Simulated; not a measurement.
# Bilayer P: surface electronic structure

Wanted: the bands by layer, the work function or ionisation potential, and valence spectra of bilayer P.

Method: DFT, PBEsol, plane-wave PAW, default files, scalar-relativistic.

Most raw output is cut from this account.

## Step 1: Starting point

The cell holds 8 atoms: 8 P. Its edges and angles: a = 4.379 Å, b = 3.316 Å, c = 22.373 Å, α = 90.0°, β = 90.0°, γ = 90.0°. It derives from P. How the cell was made: sheets cut from a layered crystal; 2 sheets; fields of 0 to 0.4 V/Å follow. Regions: L1, 2 atoms (2 P); L2, 2 atoms (2 P); L3, 2 atoms (2 P); rest, 2 atoms (2 P). Vacuum lies along c.

## Step 2: Relaxing the atoms

The cut or typed positions aren't at rest, and spectra shift with geometry, so the relaxation comes first. A dispersion term is on, which sets the spacing of the sheets.

input.yaml reads:

```yaml
crystal:
  lattice:
    - [4.3793, 0.0, 0.0]
    - [0.0, 3.3164, 0.0]
    - [0.0, 0.0, 22.37276816]
  atoms:
    - { symbol: P, position: [0.41932, 0.5, 0.664771031] }
    - { symbol: P, position: [0.08068, 0.0, 0.664771031] }
    - { symbol: P, position: [0.91932, 0.0, 0.569531669] }
    - { symbol: P, position: [0.58068, 0.5, 0.569531669] }
    - { symbol: P, position: [0.41932, 0.0, 0.430468331] }
    - { symbol: P, position: [0.08068, 0.5, 0.430468331] }
    - { symbol: P, position: [0.91932, 0.5, 0.335228969] }
    - { symbol: P, position: [0.58068, 0.0, 0.335228969] }
kpoints:
  mp_grid: { grid: [6, 6, 1] }
scf:
  occupations: { method: fermi_dirac, width: 0.02 }
  n_extra_bands: 8
hamiltonian:
  xc: pbesol
  pseudopotentials: { kind: paw }
  dispersion: d3bj
output:
  forces: true
  write_potential: true
  volumetric_format: []
relax:
  f_tol: 0.03
  max_steps: 45
```

On the command line:

```
$ dft run input.yaml --threads 4 --pin off --max-ram 11264MiB --backend cpu --events-out ev --progress --plain --runs-dir out
```

Wall time 11 s (4 threads of Arm Neoverse V2, shared host); peak memory 0.65 GiB; 41 s of CPU time.

Step by step:

| step | energy less that of the first step (eV) | largest force component (eV/Å) |
| --- | --- | --- |
| 1 | 0.0000 | 0.0979 |
| 2 | -0.0581 | 0.0852 |
| 3 | -0.0591 | 0.0783 |
| 4 | -0.0591 | 0.0639 |
| 5 | -0.0599 | 0.0112 |

Relaxation step 4 was tried and not accepted.

Forces are held to the 8 operations that the run works with; a distortion that breaks them can't arise in this run.

The atoms that moved most (Å):

| atom | dx | dy | dz | length |
| --- | --- | --- | --- | --- |
| P1 | -0.001 | 0.000 | -0.176 | 0.176 |
| P2 | 0.001 | 0.000 | -0.176 | 0.176 |
| P7 | -0.001 | 0.000 | 0.176 | 0.176 |
| P8 | 0.001 | 0.000 | 0.176 | 0.176 |
| P6 | -0.004 | 0.000 | 0.171 | 0.171 |
| P5 | 0.004 | 0.000 | 0.171 | 0.171 |
| P4 | -0.004 | 0.000 | -0.171 | 0.171 |
| P3 | 0.004 | 0.000 | -0.171 | 0.171 |

Numbers from this step:

| Property | Result |
| --- | --- |
| free energy | -5921.9494 eV |
| energy at zero smearing | -5921.9486 eV |
| smearing term TS | 0.001595 eV |
| Fermi energy | 1.177 eV |
| symmetry operations | 8 |
| work function, upper face | 4.483 eV |
| work function, lower face | 4.483 eV |

The relaxation ends 7.5 meV an atom lower, with a largest force component of 0.011 eV/Å.

## Step 3: Layer-resolved bands, DOS and potential

The main run: bands along the zone's path, each state's share in the top and middle regions, the DOS and the planar potential.

input.yaml reads:

```yaml
crystal:
  lattice:
    - [4.3793, 0.0, 0.0]
    - [0.0, 3.3164, 0.0]
    - [0.0, 0.0, 22.37276816]
  atoms:
    - { symbol: P, position: [0.4190247632, 0.5, 0.6568887599] }
    - { symbol: P, position: [0.0809752368, 0.0, 0.6568887599] }
    - { symbol: P, position: [0.9201979677, 0.0, 0.5618936653] }
    - { symbol: P, position: [0.5798020323, 0.5, 0.5618936653] }
    - { symbol: P, position: [0.4201979677, 0.0, 0.4381063347] }
    - { symbol: P, position: [0.0798020323, 0.5, 0.4381063347] }
    - { symbol: P, position: [0.9190247632, 0.5, 0.3431112401] }
    - { symbol: P, position: [0.5809752368, 0.0, 0.3431112401] }
kpoints:
  mp_grid: { grid: [6, 8, 1] }
scf:
  occupations: { method: fermi_dirac, width: 0.02 }
  n_extra_bands: 10
hamiltonian:
  xc: pbesol
  pseudopotentials: { kind: paw }
output:
  forces: true
  write_potential: true
  volumetric_format: []
  dos:
    projected: true
    de: 0.05
    e_range: [-30, 12]
    method: { smearing: { sigma: 0.12, scheme: gaussian } }
  eigenstates:
    kpoints:
      - [0.5, 0.0, 0.0]
      - [0.45, 0.0, 0.0]
      - [0.4, 0.0, 0.0]
      - [0.35, 0.0, 0.0]
      - [0.3, 0.0, 0.0]
      - [0.25, 0.0, 0.0]
      # [... 40 more points ...]
      - [0.5, 0.07142857, 0.0]
      - [0.5, 0.03571429, 0.0]
    e_range: [-8.0, 6.0]
    unfold:
      supercell_matrix: [[1, 0, 0], [0, 1, 0], [0, 0, 1]]
      layers:
        axis: 3
        edges: [0.164322, 0.418271, 0.575059, 0.575159, 0.835677]
```

Wall time 9.6 s (4 threads); peak memory 0.7 GiB; 37 s of CPU time.

Numbers from this step:

| Quantity | Value |
| --- | --- |
| free energy | -5920.0225 eV |
| energy at zero smearing | -5920.0218 eV |
| smearing term TS | 0.001437 eV |
| Fermi energy | 1.281 eV |
| zero of energy | Fermi level |
| share of occupied states in no projected shell | 0.0166 of the occupied states in the window |
| DOS at the Fermi level | 0.7529 states/eV/cell |
| work function, upper face | 4.382 eV |
| work function, lower face | 4.382 eV |

A(k,E), total over k along the path and E. Zero: Fermi level.

Ten even steps from '0' (0.04 eV⁻¹) to '9' (6.69 eV⁻¹), each cell a mean:
```
565532363133541035441241244565
123344325116331152588733446742
754642122324634522511121111267
346454442221367625200000000012
001124432332258883000000000000
000002332113321110000000000000
011011001210000000000000000000
133310111220000000000000000121
511422211123100000000011124776
422142111123310024445443334213
132346532222343454445531132001
456423453222456631100024433334
964100013222247610000001331139
257521101222444562000002210162
223554420123310035300023444641
310234454222100002431133101643
011134346421223311345531003300
001223445553466675466730025000
000001223545420014557643352000
000002111341000000121243430000
000032221121000000000013200000
000210000002000000000000000000
```
Columns: k along the path (Å⁻¹) from 0 to 3.33; rows upwards: E (eV) from -7.7 to 2.50.

A(k,E), top over k along the path and E. Zero: Fermi level.

Ten even steps from '_' (0.01 eV⁻¹) to '@' (2.24 eV⁻¹), each cell a mean:
```
==++++++--::::**--..----++==..__--++====..::==::::++++**++++
..::----====--::++....**----....++::**%%%%##==--====**##==..
##++==**++::..::::==--==**--==++::::++::....::........::++##
::==++==++======::::::..--**##++::++::__________________..::
____....::====--::----::::++##%%%%--________________________
__________..----::....::--........__________________________
__....__....____....________________________________________
::------..__........::________________________________......
++....--::::::......::--..__________________......::==####**
==::::..==::........::::--..____::--==========------==::::==
..--::--==++==--::::::::--==--==++==========--....--::____..
==****==::--==++--::::::==++##**--....______::--==----======
@@**==..______..--::::::::==##**..____________..----....==@@
::++##++::....__..::::::--==--==**::__________::::..__..**::
::::--++++====::__..::----..____--++--______::----====**==..
--..__::======++++----::..________::==--....----..__..**==--
__......------==**++::..::::----....--==**++--..____----____
____....::----====++++--==****####++==****##--____::==______
____________::::::====++==::..__::==++++**++==----++::______
__________::......::==..____________..::..::----==--________
________--::::::........____________________..--::__________
______::..____________::____________________________________
```
Columns: k along the path (Å⁻¹) from 0 to 3.33; rows upwards: E (eV) from -7.7 to 2.50.

A(k,E), middle over k along the path and E. Zero: Fermi level.

Ten even steps from '_' (0.01 eV⁻¹) to '@' (2.35 eV⁻¹), each cell a mean:
```
####**++--::--**--..--==**==..__--++====..::--..::----++####
::::----====--::==....++--==....++::++####**----==++##%%++::
%%**==**==::..::::--::==**--==++--::==......::........::##%%
==++**========++--::::..--**%%##::++::__________________..--
____..::--++++--::----..::**%%%%##--________________________
__________::==--::..::----::......__________________________
__....__......__..::....____________________________________
..--==--::__......::--..______________________________..::..
==....==--::........::--..__________________......--++####++
--::::..==--......::::--==..____::====++++++====----==....::
..--::--++##**==--::::::==++====**++++++++++--....--::____..
==++**==::--==**--::::::--++++++--......____::====--------==
@@**--..____....==--::::::==%%##..____________..----....--@@
::++##==::....__..::::--======++##::__________::--..__..**--
::::--++++====::__..::::--::__..--**--______::--======**==..
--..__::--====++--::::::..________::==--....--==..__..**====
__::....--==--==**==::..::::----....--==++++==..____----____
____..::::--==++**++++--==++++++**++==######--____..++______
__________..::::--**==++==..____..==++**%%##==--::++::______
__________::......--++..____________..::..::==--++--________
________--::::::....::::____________________::==--__________
______::..____________::____________________________________
```
Columns: k along the path (Å⁻¹) from 0 to 3.33; rows upwards: E (eV) from -7.7 to 2.50.

Peaks of A(k,E) at the labelled points: for each region the eleven nearest the zero at most, each over 6 % of that point's highest, and the highest may be left out; weight and spread sum the levels within three half widths or 0.3 eV, so near peaks share levels. Peaks of the spectral function, the first 40 of 75 rows:

```csv
point,weight on,E (eV),A (1/eV),weight near the peak,rms spread of levels (eV)
X,total,-4.6,4.426,2,0
X,total,-3.28,9.347,6,0.124
X,total,-1.7,5.114,4,0.171
X,total,-1.38,5.083,4,0.171
X,total,1.3,7.697,4,0.054
X,total,2.42,5.528,6,0.186
X,top,-4.6,1.397,0.63,0
X,top,-3.28,3.133,2.015,0.121
X,top,-1.7,1.937,1.436,0.17
X,top,-1.38,1.711,1.436,0.17
X,top,1.32,2.416,1.226,0.051
X,top,2.44,1.57,1.939,0.177
X,middle,-4.6,1.673,0.758,0
X,middle,-3.3,3.344,2.08,0.127
X,middle,-1.7,1.337,1.213,0.167
X,middle,-1.38,1.775,1.213,0.167
X,middle,1.26,3.243,1.615,0.046
X,middle,2.42,2.522,2.237,0.195
Γ,total,-2.64,3.776,4,0.222
Γ,total,-2.32,4.866,3,0.15
Γ,total,-1.26,2.384,1,0
Γ,total,0.18,3.719,3,0.193
Γ,total,0.46,3.578,4,0.27
Γ,total,0.82,4.429,3,0.179
Γ,total,1.84,2.986,2,0.131
Γ,total,2.06,3.034,2,0.131
Γ,top,-2.64,1.199,1.22,0.223
Γ,top,-2.32,1.398,0.883,0.153
Γ,top,-1.26,0.81,0.343,0
Γ,top,0.18,1.208,0.922,0.187
Γ,top,0.46,1.078,1.326,0.277
Γ,top,0.84,1.532,0.985,0.173
Γ,top,1.84,1.039,0.652,0.13
Γ,top,2.06,0.93,0.652,0.13
Γ,middle,-4.8,1.219,0.62,0.106
Γ,middle,-4.32,1.281,0.697,0.094
Γ,middle,-2.62,1.44,1.626,0.217
Γ,middle,-2.32,2.157,1.286,0.144
Γ,middle,-1.26,0.787,0.323,0
Γ,middle,0.18,1.364,1.204,0.2
```

The DOS has structure finer than the step of the table below, so its rows give means over 0.5 eV, whole bins alone (the curve runs from -17.8 to 2.23 eV). Peaks (eV: height): total -10.38: 4.42, -5.78: 6.05, -5.47: 5.46, -4.17: 8.06, -2.48: 5.28, -1.88: 6.30, 1.23: 4.90; P 3p -5.78: 5.36, -5.47: 4.50, -4.88: 3.46, -4.17: 6.93, -2.48: 4.29, -1.88: 5.19, 1.23: 3.54; P 3s -15.07: 1.62, -14.47: 1.70, -13.78: 2.10, -13.18: 2.86, -10.38: 2.66, -9.78: 2.44, -8.88: 1.36.

DOS against E, zero at the Fermi level; means over each step; values in states/eV/cell:

```
E (eV)   total    P 3p    P 3s
 -17.0       0       0       0
 -16.5  7.3e-4  6.2e-5  6.7e-4
 -16.0   0.447  0.0629   0.383
 -15.5    1.42   0.296    1.11
 -15.0    1.68   0.441    1.24
 -14.5    1.82   0.517    1.30
 -14.0    2.07   0.607    1.45
 -13.5    1.98   0.540    1.43
 -13.0    3.30   0.931    2.35
 -12.5    2.17   0.562    1.59
 -12.0   0.925   0.277   0.642
 -11.5   0.651   0.235   0.411
 -11.0   0.638   0.246   0.387
 -10.5    2.74    1.10    1.62
 -10.0    3.47    1.38    2.05
  -9.5    2.16   0.910    1.23
  -9.0    1.77   0.760   0.984
  -8.5    1.40   0.668   0.721
  -8.0   0.836   0.425   0.400
  -7.5   0.900   0.501   0.389
  -7.0    2.15    1.72   0.397
  -6.5    3.03    2.71   0.267
  -6.0    4.25    3.85   0.327
  -5.5    4.79    4.01   0.702
  -5.0    3.33    2.73   0.534
  -4.5    3.27    2.75   0.450
  -4.0    5.62    4.86   0.626
  -3.5    4.30    3.82   0.368
  -3.0    3.57    3.08   0.388
  -2.5    4.59    3.80   0.631
  -2.0    4.82    3.97   0.712
  -1.5    3.81    3.15   0.538
  -1.0    1.64    1.37   0.212
  -0.5   0.287   0.240  0.0379
   0.0   0.665   0.545  0.0701
   0.5    2.78    1.97   0.433
   1.0    4.31    3.00   0.681
   1.5    4.44    3.25   0.586
```

This run's widths, added to any smearing of the DOS itself: Gaussian 0.3 eV, Lorentzian 0.05 eV. Intensity against binding energy, zero at the Fermi level; values in % of the maximum within 13 eV:

```
binding energy (eV)  21.2 eV  60 eV  1486.7 eV  8047.8 eV  9251.7 eV
                 -1    0.235  0.243      0.205      0.128      0.125
                  0     4.24   4.00       3.10       1.63       1.57
                  1     26.3   25.6       21.2       12.4       12.1
                  2     79.8   82.0       66.4       40.5       39.4
                  3     61.2   63.4       45.4       24.7       23.8
                  4     93.5   93.1       69.5       37.9       36.6
                  5     56.9   58.7       48.6       30.3       29.6
                  6     72.5   68.9       49.1       23.4       22.4
                  7     35.0   35.3       33.2       21.8       21.3
                  8     11.5   16.2       23.1       21.2       21.1
                  9     18.9   30.8       48.0       45.9       45.8
                 10     33.4   55.4       94.2       92.0       91.8
                 11     5.34   11.1       18.7       18.4       18.4
                 12        -   16.2       30.3       30.8       30.8
                 13        -   52.6        100        102        102
                 14        -   33.3       63.0       64.1       64.1
                 15        -   27.8       54.7       56.2       56.2
                 16        -   6.86       15.6       16.6       16.6
                 17        -  0.200      0.374      0.378      0.378
```

Maxima picked by a test of local sharpness, so broad peaks and shoulders can be missing; peaks within 0.45 eV of a curve's cut are left out. Valence peaks, by row, the first 40 of 66 rows:

```
photon energy (eV)  binding energy (eV)  height (% of the maximum within 13 eV)  main shell  its share (%)
              21.2                10.35                                   32.89        P 3p          78.88
              21.2                 9.85                                   34.98        P 3p          78.95
              21.2                  8.9                                   20.13        P 3p          81.86
              21.2                    8                                   11.77        P 3p          86.64
              21.2                 5.75                                   84.77        P 3p          97.65
              21.2                 4.85                                   61.47        P 3p          96.58
              21.2                  4.1                                     100        P 3p          97.75
              21.2                  2.5                                   78.77        P 3p          97.04
              21.2                 1.85                                   88.61        P 3p          97.05
              21.2                 0.15                                   5.768        P 3p          98.04
                60                 15.1                                   29.57        P 3s          72.67
                60                 14.4                                   32.11        P 3s          69.67
                60                 13.8                                   41.83        P 3s          70.53
                60                13.05                                   53.76        P 3s           70.1
                60                10.35                                   55.89        P 3s          58.76
                60                 9.85                                   58.51        P 3s          57.78
                60                  8.9                                    32.5        P 3s          54.18
                60                    8                                    16.6        P 3p          57.15
                60                    7                                   35.47        P 3p          82.04
                60                 5.75                                   81.94        P 3p          87.83
                60                 4.85                                   63.85        P 3p          85.17
                60                  4.1                                     100        P 3p          89.83
                60                  2.5                                   82.79        P 3p          86.32
                60                 1.85                                   89.86        P 3p           87.2
              1487                 15.1                                   58.97        P 3s          92.13
              1487                14.45                                   61.12        P 3s             91
              1487                 13.8                                   78.73        P 3s          91.14
              1487                13.05                                   102.6        P 3s          91.12
              1487                   12                                    30.5        P 3s          90.43
              1487                10.35                                   93.46        P 3s          85.85
              1487                 9.85                                     100        P 3s          85.99
              1487                  8.9                                   50.04        P 3s          83.37
              1487                 7.25                                   37.28        P 3s          66.63
              1487                 5.55                                   67.87        P 3p          58.12
              1487                 4.85                                   54.46        P 3p          54.62
              1487                 4.15                                   75.66        P 3p          64.56
              1487                  2.5                                   64.33        P 3p          58.95
              1487                 1.85                                   74.23        P 3p          58.18
              8048                 15.1                                   60.82        P 3s          98.03
              8048                14.45                                   62.38        P 3s          97.73
```

The planar mean, electrostatic potential oscillates, so the rows of the table below give means over windows of 1 Å about each position, cut where the curve ends. Its maxima inside the range that stand out by 2 % of the span (Å: eV): 8.8: -1.01, 11.2: 2.44, 13.6: -1.01. Its minima: 7.8: -16.2, 9.8: -16.3, 12.5: -16.3, 14.6: -16.2.

From the Fermi level. Planar mean, electrostatic potential against z; means over each step:

```
z (Å)  planar mean, electrostatic potential (eV)
    0                                       4.38
    1                                       4.38
    2                                       4.38
    3                                       4.38
    4                                       4.38
    5                                       4.35
    6                                       3.78
    7                                      -4.83
    8                                      -11.3
    9                                      -4.73
   10                                      -12.3
   11                                       1.07
   12                                      -6.86
   13                                      -9.93
   14                                      -6.01
   15                                      -11.0
   16                                       2.59
   17                                       4.29
   18                                       4.38
   19                                       4.38
   20                                       4.38
   21                                       4.38
   22                                       4.38
```

The intensity has structure finer than the step of the table below, so its rows give means over 1 eV, whole bins alone (the curve runs from -17.8 to 1.43 eV). Peaks (eV: height): P K-beta -5.7: 90.4, -4.0: 99.9; P K-beta, E along x -3.9: 112; P K-beta, E along y -10.4: 35.1, -5.9: 99.8, -4.1: 98.3; P K-beta, E along z -2.0: 142; P L2,3 -13.0: 100.0, -10.0: 92.4, -5.5: 29.2, -1.9: 32.8.

Shapes are the site's partial DOS without matrix elements, which overweights lines from ligand s bands. Table of intensity by emission energy less the core level's binding energy, zero at the Fermi level; means over each step; values in % of the unpolarised maximum:

```csv
emission energy less the core level's binding energy (eV),P K-beta,"P K-beta, E along x","P K-beta, E along y","P K-beta, E along z","P L2,3"
-17,1.14,1.16,1.09,1.17,0.342
-16,4.15,4.13,3.43,4.87,22.0
-15,10.5,11.5,10.2,9.79,53.9
-14,14.8,16.8,16.2,11.3,65.8
-13,17.3,16.4,22.1,13.5,88.0
-12,11.2,8.50,16.5,8.56,35.5
-11,14.6,11.0,22.2,10.4,29.8
-10,28.0,29.0,29.1,25.9,83.3
-9,21.8,23.8,20.4,21.1,42.3
-8,19.8,21.1,16.8,21.4,20.3
-7,45.0,43.8,48.7,42.5,18.2
-6,82.7,81.8,94.8,71.5,18.5
-5,81.5,83.8,84.3,76.4,25.4
-4,95.3,106,92.6,87.9,23.4
-3,87.1,92.9,70.3,98.0,20.1
-2,84.9,84.0,38.5,132,29.7
-1,42.0,43.8,12.7,69.3,11.1
0,10.5,9.92,4.10,17.0,0.990
```

(Part 1 of 2 ends here.)

[Logs are printed without paths, hosts, clocks, repeated set-up lines and the standing remarks that a program may print on its own settings, such as how far it seeks lower states.]

[Hosts, paths, dates, database ids (printed as entryN), source tags and the programs' standing remarks are cut or masked in the printed files.]

[Maps of the electrostatic potential energy from the program leave out the sawtooth potential of an applied field or a dipole correction, so their vacuum need not be flat; work functions include it.]
